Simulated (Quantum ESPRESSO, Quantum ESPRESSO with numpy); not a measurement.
# Carriers in MgO

Wanted: the gap, valleys, effective masses and constant-relaxation-time transport of MgO.

Calculated with Quantum ESPRESSO 7.5; DFT PBEsol, scalar-relativistic, plane waves, PseudoDojo stringent norm-conserving pseudopotentials.

Most raw output is cut from this account.

## (1) Starting point

The structure is hexagonal, space group P-6m2 (No. 187). Conventional cell: a = 2.938 Å, b = 2.938 Å, c = 2.680 Å, α = 90.00°, β = 90.00°, γ = 120.00°. Nearest to Mg lie 6 O at 2.16 Å. O has 6 Mg at 2.16 Å nearest. Farther neighbours and most contacts between anions are not listed.

## (2) A first look on a coarse mesh

A cheap first run: it tells metal from semiconductor and sets the mesh and the occupations of what follows.

probe.in reads:

```
&control
   calculation = 'scf'
   prefix = 'x'
   outdir = './tmp'
   pseudo_dir = './pseudo'
   tprnfor = .true.
   tstress = .true.
   verbosity = 'high'
/
&system
   ibrav = 0
   nat = 2
   ntyp = 2
   ecutwfc = 92.0
   occupations = 'smearing'
   smearing = 'gaussian'
   degauss = 0.01
/
&electrons
   conv_thr = 1.0d-07
   mixing_beta = 0.7
   electron_maxstep = 100
/
ATOMIC_SPECIES
 Mg     24.3050  Mg.upf
 O      15.9990  O.upf
CELL_PARAMETERS angstrom
     2.938020952    0.000000000    0.000000000
    -1.469010476    2.544400781    0.000000000
     0.000000000    0.000000000    2.679680000
ATOMIC_POSITIONS crystal
 Mg     0.000000000   0.000000000   0.000000000
 O      0.333333333   0.666666667   0.500000000
K_POINTS automatic
 9 9 6 0 0 0
```

On the command line:

```sh
> OMP_NUM_THREADS=1 mpirun -n 4 pw.x -nk 4 -in probe.in > probe.out
```

It took 4.1 s on 4 MPI ranks of Arm Neoverse V1, shared host; peak memory 0.08 GiB.

A gap read on the k-mesh alone can miss the band edges.

This step gave:

```
free energy                  : -2065.4351 eV
energy per atom              : -1032.7176 eV
volume per atom              : 10.02 Å³
pressure                     : -3.841 GPa
gap on the ground-state mesh : 2.934 eV
```

The cell starts stretched (-3.8 GPa), and the mesh shows a gap of 2.93 eV.

## (3) Relaxing the structure

Gaps and masses hang on the geometry, which is therefore relaxed at this level first.

relax.in reads:

```
&control
   calculation = 'vc-relax'
   prefix = 'x'
   outdir = './tmp'
   pseudo_dir = './pseudo'
   tprnfor = .true.
   tstress = .true.
   forc_conv_thr = 2.0d-05
   etot_conv_thr = 1.0d-07
   nstep = 40
/
&system
   ibrav = 0
   nat = 2
   ntyp = 2
   ecutwfc = 92.0
   occupations = 'fixed'
   nbnd = 10
/
&electrons
   conv_thr = 1.0d-11
   mixing_beta = 0.7
   electron_maxstep = 100
/
&ions
/
&cell
   press_conv_thr = 0.1
/
ATOMIC_SPECIES
 Mg     24.3050  Mg.upf
 O      15.9990  O.upf
CELL_PARAMETERS angstrom
     2.938020952    0.000000000    0.000000000
    -1.469010476    2.544400781    0.000000000
     0.000000000    0.000000000    2.679680000
ATOMIC_POSITIONS crystal
 Mg     0.000000000   0.000000000   0.000000000
 O      0.333333333   0.666666667   0.500000000
K_POINTS automatic
 9 9 8 0 0 0
```

On the command line:

```sh
> OMP_NUM_THREADS=1 mpirun -n 4 pw.x -nk 4 -in relax.in > relax.out
```

Elapsed: 23 s, on 4 MPI ranks; peak memory 0.08 GiB.

The steps of the relaxation:

```csv
step,energy less that of the first step (eV),largest force (eV/Å),volume (Å³)
1,0.0000,0.0000,20.03
2,-0.0061,0.0000,19.65
3,-0.0067,0.0000,19.47
4,-0.0067,0.0000,19.48
5,-0.0067,0.0000,19.48
6,-0.0066,0.0000,19.48
```

```csv
"conventional cell, symmetrised",before,after,change
a (Å),2.938,2.909,-1.0 %
b (Å),2.938,2.909,-1.0 %
c (Å),2.680,2.657,-0.8 %
volume (Å³/atom),10.02,9.74,-2.8 %
```

Final coordinates:

```xyz
2
Lattice="2.9094 0.0000 0.0000 -1.4547 2.5196 0.0000 0.0000 0.0000 2.6575" Properties=species:S:1:pos:R:3 pbc="T T T"
Mg    0.0000    0.0000    0.0000
O     0.0000    1.6797    1.3287
```

Numbers from this step:

```
free energy                  : -2065.4424 eV
energy per atom              : -1032.7212 eV
volume per atom              : 9.740 Å³
pressure                     : -0.004333 GPa
gap on the ground-state mesh : 3.152 eV
```

The cell shrank by 2.8 % in volume.

## (4) Ground state

The self-consistent density of the unstrained cell, on which its band runs build.

scf.in reads:

```
&control
   calculation = 'scf'
   prefix = 'x'
   outdir = './tmp'
   pseudo_dir = './pseudo'
   tprnfor = .true.
   tstress = .true.
/
&system
   ibrav = 0
   nat = 2
   ntyp = 2
   ecutwfc = 92.0
   occupations = 'fixed'
   nbnd = 10
/
&electrons
   conv_thr = 1.0d-12
   mixing_beta = 0.7
   electron_maxstep = 100
/
ATOMIC_SPECIES
 Mg     24.3050  Mg.upf
 O      15.9990  O.upf
CELL_PARAMETERS angstrom
     2.909391912    0.000000000    0.000000000
    -1.454695956    2.519607305    0.000000000
     0.000000000    0.000000000    2.657496193
ATOMIC_POSITIONS crystal
 Mg     0.000000000   0.000000000   0.000000000
 O      0.333333333   0.666666667   0.500000000
K_POINTS automatic
 9 9 8 0 0 0
```

On the command line:

```sh
> OMP_NUM_THREADS=1 mpirun -n 4 pw.x -nk 4 -in scf.in > scf.out
```

Wall time 5.7 s (4 MPI ranks); peak memory 0.08 GiB.

Numbers from this step:

```yaml
pressure: -0.003667 GPa
```

At this level the gap is 3.15 eV on the k-mesh of the self-consistent run, which can miss the band edges.

## (5) Band mesh and path

Transport needs the bands over the whole zone. They are solved at fixed density on 18×18×16 points, with empty bands.

nscf.in reads:

```
&control
  verbosity = 'high'
   calculation = 'nscf'
   prefix = 'x'
   outdir = './tmp'
   pseudo_dir = './pseudo'
/
&system
  nbnd = 16
   ibrav = 0
   nat = 2
   ntyp = 2
   ecutwfc = 92.0
   occupations = 'fixed'
/
&electrons
  diago_full_acc = .true.
  diago_thr_init = 1.0d-9
   conv_thr = 1.0d-12
   mixing_beta = 0.7
   electron_maxstep = 100
/
ATOMIC_SPECIES
 Mg     24.3050  Mg.upf
 O      15.9990  O.upf
CELL_PARAMETERS angstrom
     2.909391912    0.000000000    0.000000000
    -1.454695956    2.519607305    0.000000000
     0.000000000    0.000000000    2.657496193
ATOMIC_POSITIONS crystal
 Mg     0.000000000   0.000000000   0.000000000
 O      0.333333333   0.666666667   0.500000000
K_POINTS automatic
 18 18 16 0 0 0
```

On the command line:

```sh
> OMP_NUM_THREADS=1 mpirun -n 4 pw.x -nk 4 -in nscf.in > nscf.out
```

Wall time 18 s (4 MPI ranks); peak memory 0.08 GiB.

Numbers from this step:

```
gap on the band mesh : 3.152 eV
```

## (6) Bands along a path

Eigenvalues along a path through the zone show the dispersion between the points of the mesh.

A path through the symmetry points, for the eye.

bands.in, as its differences from nscf.in of step 5:

```diff
@@ -2,3 +2,3 @@
   verbosity = 'high'
-   calculation = 'nscf'
+   calculation = 'bands'
    prefix = 'x'
@@ -32,3 +32,12 @@
  O      0.333333333   0.666666667   0.500000000
-K_POINTS automatic
- 18 18 16 0 0 0
+K_POINTS crystal
+ 75
+   0.000000000  0.000000000  0.000000000 1
+   0.062500000  0.000000000  0.000000000 1
+   0.125000000  0.000000000  0.000000000 1
+   0.187500000  0.000000000  0.000000000 1
+   0.250000000  0.000000000  0.000000000 1
+   0.312500000  0.000000000  0.000000000 1
+   0.375000000  0.000000000  0.000000000 1
+   0.437500000  0.000000000  0.000000000 1
+      [... 67 more points cut here ...]
```

On the command line:

```sh
> OMP_NUM_THREADS=1 mpirun -n 4 pw.x -nk 4 -in bands.in > bands.out
```

Elapsed: 4.6 s, on 4 MPI ranks; peak memory 0.08 GiB.

Electronic bands along the path, in eV, zero at the Fermi or highest occupied level of the dense run; v1 is the highest filled band, c1 the lowest empty one:

```csv
point,v3,v2,v1,c1
Γ,-0.61,-0.61,-0.42,3.15
halfway,-3.23,-0.99,-0.24,5.50
M,-5.04,-1.34,-0.05,6.64
halfway,-4.71,-2.33,-0.03,7.63
K,-3.81,-3.79,0.00,8.51
halfway,-3.51,-1.44,-0.19,6.11
Γ,-0.61,-0.61,-0.42,3.15
halfway,-3.43,-0.36,-0.36,5.45
A,-5.52,-0.09,-0.09,8.43
halfway,-4.76,-1.96,-0.48,7.49
L,-3.83,-3.47,-0.85,5.80
halfway,-3.73,-3.23,-1.50,6.04
H,-3.62,-2.57,-2.57,6.30
halfway,-4.55,-2.19,-0.81,7.19
A,-5.52,-0.09,-0.09,8.43
jump to L,-3.83,-3.47,-0.85,5.80
halfway,-4.35,-2.15,-1.10,6.99
M,-5.04,-1.34,-0.05,6.64
jump to H,-3.62,-2.57,-2.57,6.30
halfway,-3.26,-3.23,-1.99,7.61
K,-3.81,-3.79,0.00,8.51
```

On this path the gap is indirect, 3.15 eV, with the valence top at K and the conduction bottom at Γ. The least direct gap is 3.57 eV.

## (7) Curvature at the band edges

The curvature is taken from levels at small steps around each extremum, in 13 directions and at two step lengths.

bands.in, as its differences from that of step 6:

```diff
@@ -33,11 +33,11 @@
 K_POINTS crystal
- 75
+ 159
    0.000000000  0.000000000  0.000000000 1
-   0.062500000  0.000000000  0.000000000 1
-   0.125000000  0.000000000  0.000000000 1
-   0.187500000  0.000000000  0.000000000 1
-   0.250000000  0.000000000  0.000000000 1
-   0.312500000  0.000000000  0.000000000 1
-   0.375000000  0.000000000  0.000000000 1
-   0.437500000  0.000000000  0.000000000 1
-      [... 67 more points cut here ...]
+   0.003704353 -0.001852176  0.000000000 1
+   0.000000000  0.003208064  0.000000000 1
+   0.000000000  0.000000000  0.003383629 1
+   0.002619373  0.000958757  0.000000000 1
+   0.002619373 -0.003578130  0.000000000 1
+   0.002619373 -0.001309687  0.002392587 1
+   0.002619373 -0.001309687 -0.002392587 1
+      [... 151 more points cut here ...]
```

Run time: 8.4 s. Hardware: 4 MPI ranks; peak memory 0.08 GiB; 33 s of CPU time.

This step gave:

```yaml
gap: 3.152 eV
least_direct_gap_at_the_extrema: 3.570 eV
```

Principal masses from central differences at 0.008 and 0.03 1/Å; none where several bands meet, where no mass tensor could be fitted or where the gap at the point is too small for a parabola; 0.04 and 0.08 1/Å away from Γ, extrapolated to zero step, since the plane-wave count jumps with k. Band extrema:

```csv
band,point,k1,k2,k3,valleys in the zone,degeneracy,E - E_VBM (eV),direct gap there (eV),m1 (m_e),m2 (m_e),m3 (m_e),DOS mass of one valley (m_e),conductivity mass (m_e),non-parabolicity (1/eV)
conduction,Γ,0,0,0,1,1,3.152,3.57,0.291,0.31,0.31,0.304,0.304,-
valence,K,0.3333,0.3333,0,2,1,0,8.512,0.463,11.9,11.9,4.03,1.29,-
valence,A,0,0,-0.5,1,2,-0.0866,8.518,-,-,-,-,-,-
```

Cartesian directions of the cell. Directional masses, by row:

```csv
band,point,branch from the edge,offset from the edge (eV),m along 100 (m_e),m along 010 (m_e),m along 001 (m_e),m along 110 (m_e),m along 101 (m_e),m along 011 (m_e),m along 111 (m_e)
conduction,Γ,1,0,0.31,0.31,0.291,0.31,0.3,0.3,0.304
valence,K,1,0,11.9,11.9,0.463,11.9,0.891,0.891,1.29
valence,A,1,0,2.88,2.88,3.87,2.88,3.3,3.3,3.15
valence,A,2,0,0.535,0.535,3.87,0.535,0.94,0.94,0.751
```

The band alignment (eV, zero at the valence-band maximum):

```csv
,energy (eV)
conduction Γ,3.15
valence K,0.00
valence A,-0.09
valence A,-0.09
```

The refined gap is 3.152 eV, within a few meV of the value on the ground-state mesh.

## (8) Transport from the interpolated bands

The bands are interpolated by star functions and summed on a fine mesh. With rigid bands and one relaxation time τ, the Seebeck coefficient is free of τ and the conductivities scale with it.

This step: DFT PBEsol, scalar-relativistic, plane waves, PseudoDojo stringent norm-conserving pseudopotentials (Quantum ESPRESSO with numpy post-processing).

This step gave:

| Quantity | Value |
| --- | --- |
| hole density-of-states mass at 300 K | 7.33 m_e, all valleys |
| electron density-of-states mass at 300 K | 0.307 m_e, all valleys; rough where light |
| gap used | 3.152 eV |

Rigid bands, constant relaxation time; rows that the mesh does not resolve are left out; y agrees with x. Transport, by row, the first 40 of 45 rows:

```csv
T (K),"doping (cm^-3, + holes)",mu - E_VBM (eV),S x (uV/K),S z (uV/K),sigma/tau x (1/(Ω m s)),sigma/tau z (1/(Ω m s)),kappa_e/tau x (W/(m K s)),kappa_e/tau z (W/(m K s)),S² sigma/tau x (W/(m K² s)),S² sigma/tau z (W/(m K² s)),"R_H, B along z (cm³/C)",Lorenz number (1e-8 V²/K²),conductivity mass (m_e),minority/majority carriers,mean S with tau ~ 1/DOS (uV/K)
300,-1.00e21,4.085,-10.4,-11.6,5.75e19,6.11e19,4.14e14,4.49e14,6.20e9,8.15e9,-0.00623,2.42,0.48,1.20e-69,-4.2
300,-3.00e20,3.622,-22.7,-22.2,2.12e19,2.26e19,1.53e14,1.63e14,1.09e10,1.11e10,-0.0208,2.4,0.39,2.30e-61,-10.1
300,-1.00e20,3.391,-44.3,-44.6,7.91e18,8.38e18,5.55e13,5.97e13,1.55e10,1.67e10,-0.0624,2.35,0.349,5.40e-57,-27.7
300,-3.00e18,3.15,-251.4,-250,2.62e17,2.81e17,1.49e12,1.60e12,1.65e10,1.76e10,-2.08,1.9,0.315,2.00e-51,-209
300,-1.00e18,3.117,-342.4,-341,8.74e16,9.41e16,4.90e11,5.25e11,1.02e10,1.09e10,-6.26,1.86,0.314,2.20e-50,-299
300,-1.00e17,3.056,-539.1,-537.7,8.75e15,9.42e15,4.86e10,5.21e10,2.54e9,2.73e9,-62.6,1.85,0.314,2.30e-48,-495.2
300,1.00e17,0.2201,967.2,956,2.11e14,6.20e15,1.46e9,3.21e10,1.98e8,5.66e9,98.3,1.76,1.28,2.30e-48,909.7
300,1.00e18,0.1606,768.8,757.6,2.11e15,6.20e16,1.46e10,3.21e11,1.25e9,3.56e10,9.84,1.76,1.28,2.30e-50,711.3
300,3.00e18,0.1321,674.1,662.9,6.34e15,1.86e17,4.37e10,9.64e11,2.88e9,8.17e10,3.28,1.76,1.28,2.60e-51,616.7
300,1.00e19,0.1009,570.6,559.3,2.11e16,6.20e17,1.46e11,3.21e12,6.88e9,1.94e11,0.987,1.77,1.28,2.30e-52,513.2
300,3.00e19,0.0721,476.4,464.9,6.34e16,1.86e18,4.38e11,9.64e12,1.44e10,4.02e11,0.331,1.77,1.28,2.60e-53,419.3
300,1.00e20,0.0398,374.3,362.1,2.11e17,6.20e18,1.47e12,3.22e13,2.96e10,8.13e11,0.102,1.77,1.28,2.20e-54,318
300,3.00e20,0.0082,284.4,269.9,6.34e17,1.86e19,4.47e12,9.71e13,5.13e10,1.35e12,0.0368,1.78,1.28,2.10e-55,229.9
300,1.00e21,-0.0341,195.4,172.9,2.14e18,6.20e19,1.56e13,3.31e14,8.18e10,1.85e12,0.0146,1.82,1.28,1.30e-56,144.6
600,-1.00e21,4.081,-22.7,-23.1,5.70e19,6.10e19,8.26e14,8.86e14,2.93e10,3.26e10,-0.00627,2.42,0.483,7.60e-35,-7.4
600,-3.00e20,3.617,-45.1,-45.2,2.10e19,2.24e19,2.96e14,3.15e14,4.28e10,4.58e10,-0.0209,2.35,0.394,2.00e-30,-21.7
600,-1.00e20,3.381,-85.7,-85.7,7.78e18,8.28e18,1.02e14,1.09e14,5.71e10,6.08e10,-0.0626,2.19,0.355,5.70e-28,-52.7
600,-3.00e19,3.238,-157.5,-157.4,2.46e18,2.62e18,2.95e13,3.15e13,6.10e10,6.49e10,-0.208,2,0.336,3.10e-26,-114.4
600,-1.00e19,3.155,-240.3,-239.9,8.36e17,8.91e17,9.53e12,1.02e13,4.83e10,5.13e10,-0.625,1.9,0.33,4.60e-25,-193.1
600,-3.00e18,3.083,-339.5,-338.9,2.52e17,2.70e17,2.82e12,3.02e12,2.91e10,3.10e10,-2.08,1.86,0.327,6.10e-24,-290.6
600,-1.00e18,3.023,-432.9,-432.2,8.43e16,9.01e16,9.34e11,1.00e12,1.58e10,1.68e10,-6.25,1.85,0.327,5.80e-23,-383.5
600,-1.00e17,2.903,-630.7,-630,8.44e15,9.02e15,9.32e10,9.98e10,3.36e9,3.58e9,-62.5,1.84,0.326,6.00e-21,-581.1
600,1.00e17,0.4953,1078,1030,2.60e14,5.94e15,3.56e9,5.47e10,3.02e8,6.30e9,284,1.59,1.31,6.00e-21,1003
600,1.00e18,0.3763,879.7,831.5,2.60e15,5.94e16,3.56e10,5.47e11,2.01e9,4.11e10,28.4,1.59,1.31,6.00e-23,804.7
600,3.00e18,0.3195,785.1,736.8,7.79e15,1.78e17,1.07e11,1.64e12,4.80e9,9.67e10,9.47,1.59,1.31,6.70e-24,710
600,1.00e19,0.2571,681.4,633.1,2.60e16,5.94e17,3.56e11,5.47e12,1.21e10,2.38e11,2.84,1.59,1.31,6.00e-25,606.3
600,3.00e19,0.2001,586.8,538.4,7.80e16,1.78e18,1.07e12,1.64e13,2.69e10,5.16e11,0.95,1.6,1.31,6.60e-26,511.8
600,1.00e20,0.137,483.5,434.9,2.61e17,5.93e18,3.57e12,5.48e13,6.10e10,1.12e12,0.287,1.6,1.31,5.90e-27,408.7
600,3.00e20,0.0777,389.9,340.7,7.90e17,1.78e19,1.08e13,1.65e14,1.20e11,2.06e12,0.0973,1.61,1.31,6.20e-28,315.8
600,1.00e21,0.0069,289.5,238.7,2.72e18,5.87e19,3.68e13,5.62e14,2.28e11,3.35e12,0.0309,1.65,1.32,4.70e-29,217.4
900,-3.00e20,3.607,-66.9,-67.1,2.08e19,2.21e19,4.22e14,4.50e14,9.30e10,9.95e10,-0.0209,2.26,0.398,5.50e-20,-34.3
900,-1.00e20,3.364,-121,-121,7.62e18,8.11e18,1.42e14,1.51e14,1.12e11,1.19e11,-0.0627,2.07,0.362,3.80e-18,-79.3
900,-3.00e19,3.203,-204.2,-204.1,2.39e18,2.54e18,4.14e13,4.42e13,9.97e10,1.06e11,-0.209,1.93,0.346,1.00e-16,-155.6
900,-1.00e19,3.097,-291.9,-291.8,8.09e17,8.61e17,1.36e13,1.45e13,6.89e10,7.33e10,-0.626,1.87,0.341,1.20e-15,-240.8
900,-3.00e18,2.996,-393.1,-392.9,2.44e17,2.60e17,4.04e12,4.32e12,3.77e10,4.01e10,-2.09,1.84,0.339,1.50e-14,-341
900,-1.00e18,2.908,-487,-486.8,8.14e16,8.68e16,1.35e12,1.44e12,1.93e10,2.06e10,-6.27,1.84,0.339,1.30e-13,-434.7
900,-1.00e17,2.729,-685.1,-684.9,8.15e15,8.69e15,1.34e11,1.44e11,3.83e9,4.07e9,-62.7,1.83,0.338,1.40e-11,-632.6
900,1.00e17,0.7884,1130,1070,3.18e14,5.63e15,6.21e9,7.34e10,4.06e8,6.44e9,335,1.52,1.35,1.40e-11,1051
900,1.00e18,0.6098,931.7,871.5,3.18e15,5.63e16,6.21e10,7.34e11,2.76e9,4.27e10,33.5,1.52,1.35,1.40e-13,852.4
900,3.00e18,0.5246,837,776.9,9.55e15,1.69e17,1.86e11,2.20e12,6.69e9,1.02e11,11.2,1.52,1.35,1.50e-14,757.8
```

Mean of the diagonal. Seebeck coefficient against p-type doping:

```csv
p-type doping (cm^-3),300 K (μV/K),600 K (μV/K),900 K (μV/K)
1.0e17,963,1062,1110
1.0e18,765,864,912
3.0e18,670,769,817
1.0e19,567,665,713
3.0e19,473,571,619
1.0e20,370,467,515
3.0e20,280,374,420
1.0e21,188,272,318
```

Density of states against energy, zero at the valence-band maximum; read off at these points:

```csv
energy (eV),density of states (states/eV/cell)
-1.4,1.61
-1.2,1.73
-1.0,2.15
-0.8,1.69
-0.6,1.53
-0.4,1.25
-0.2,1.07
0.0,0.164
0.2,0
0.4,0
0.6,0
0.8,0
1.0,0
1.2,0
1.4,0
1.6,0
1.8,0
2.0,0
2.2,0
2.4,0
2.6,0
2.8,0
3.0,0
3.2,0.00450
3.4,0.0125
3.6,0.0215
3.8,0.0265
4.0,0.0325
4.2,0.041
4.4,0.0515
4.6,0.0645
```

Settings: bands on 18×18×16 points, 2111 star functions (5 a point), sums on 105×105×96; no shift of the gap.

The thermal density-of-states mass of electrons, 0.31 mₑ, agrees with 0.30 mₑ from the curvature and the valley count.

## (9) Outcome

| Property | Result |
| --- | --- |
| gap | 3.152 eV, indirect |
| valence-band maximum | K |
| conduction-band minimum | Γ |
| electron masses (mₑ) | 0.291, 0.31, 0.31 |
| hole masses (mₑ) | 0.463, 11.9, 11.9 |
| hole valleys | 2 |
| Seebeck coefficient at 300 K, p-type 1e19 cm⁻³ (x, y, z) | 571, 571, 559 µV/K |

What this shows: MgO has an indirect gap of 3.15 eV at this level, from K to Γ, with conductivity masses of 0.30 mₑ (from the curvature) for electrons and 1.3 mₑ for holes. The conduction valley is nearly isotropic. At 1e20 cm⁻³ and 300 K the power factor over τ is larger for holes, by a factor of 18; equal relaxation times are assumed, which favours heavy bands. Between 1e17 and 1e18 cm⁻³ the Seebeck coefficient of holes falls by 198 µV/K, the (k/e) ln 10 = 198 µV/K a decade of a non-degenerate gas. Semilocal functionals usually give gaps that are too small, and light masses that are too light along with them.

[Launcher and loader lines and one remark on files are left out of these logs.]

[Logs are printed without paths, hosts, clocks, repeated set-up lines and the standing remarks that a program may print on its own settings, such as how far it seeks lower states.]

[Hosts, paths, dates, database ids (printed as entryN), source tags and the programs' standing remarks are cut or masked in the printed files.]
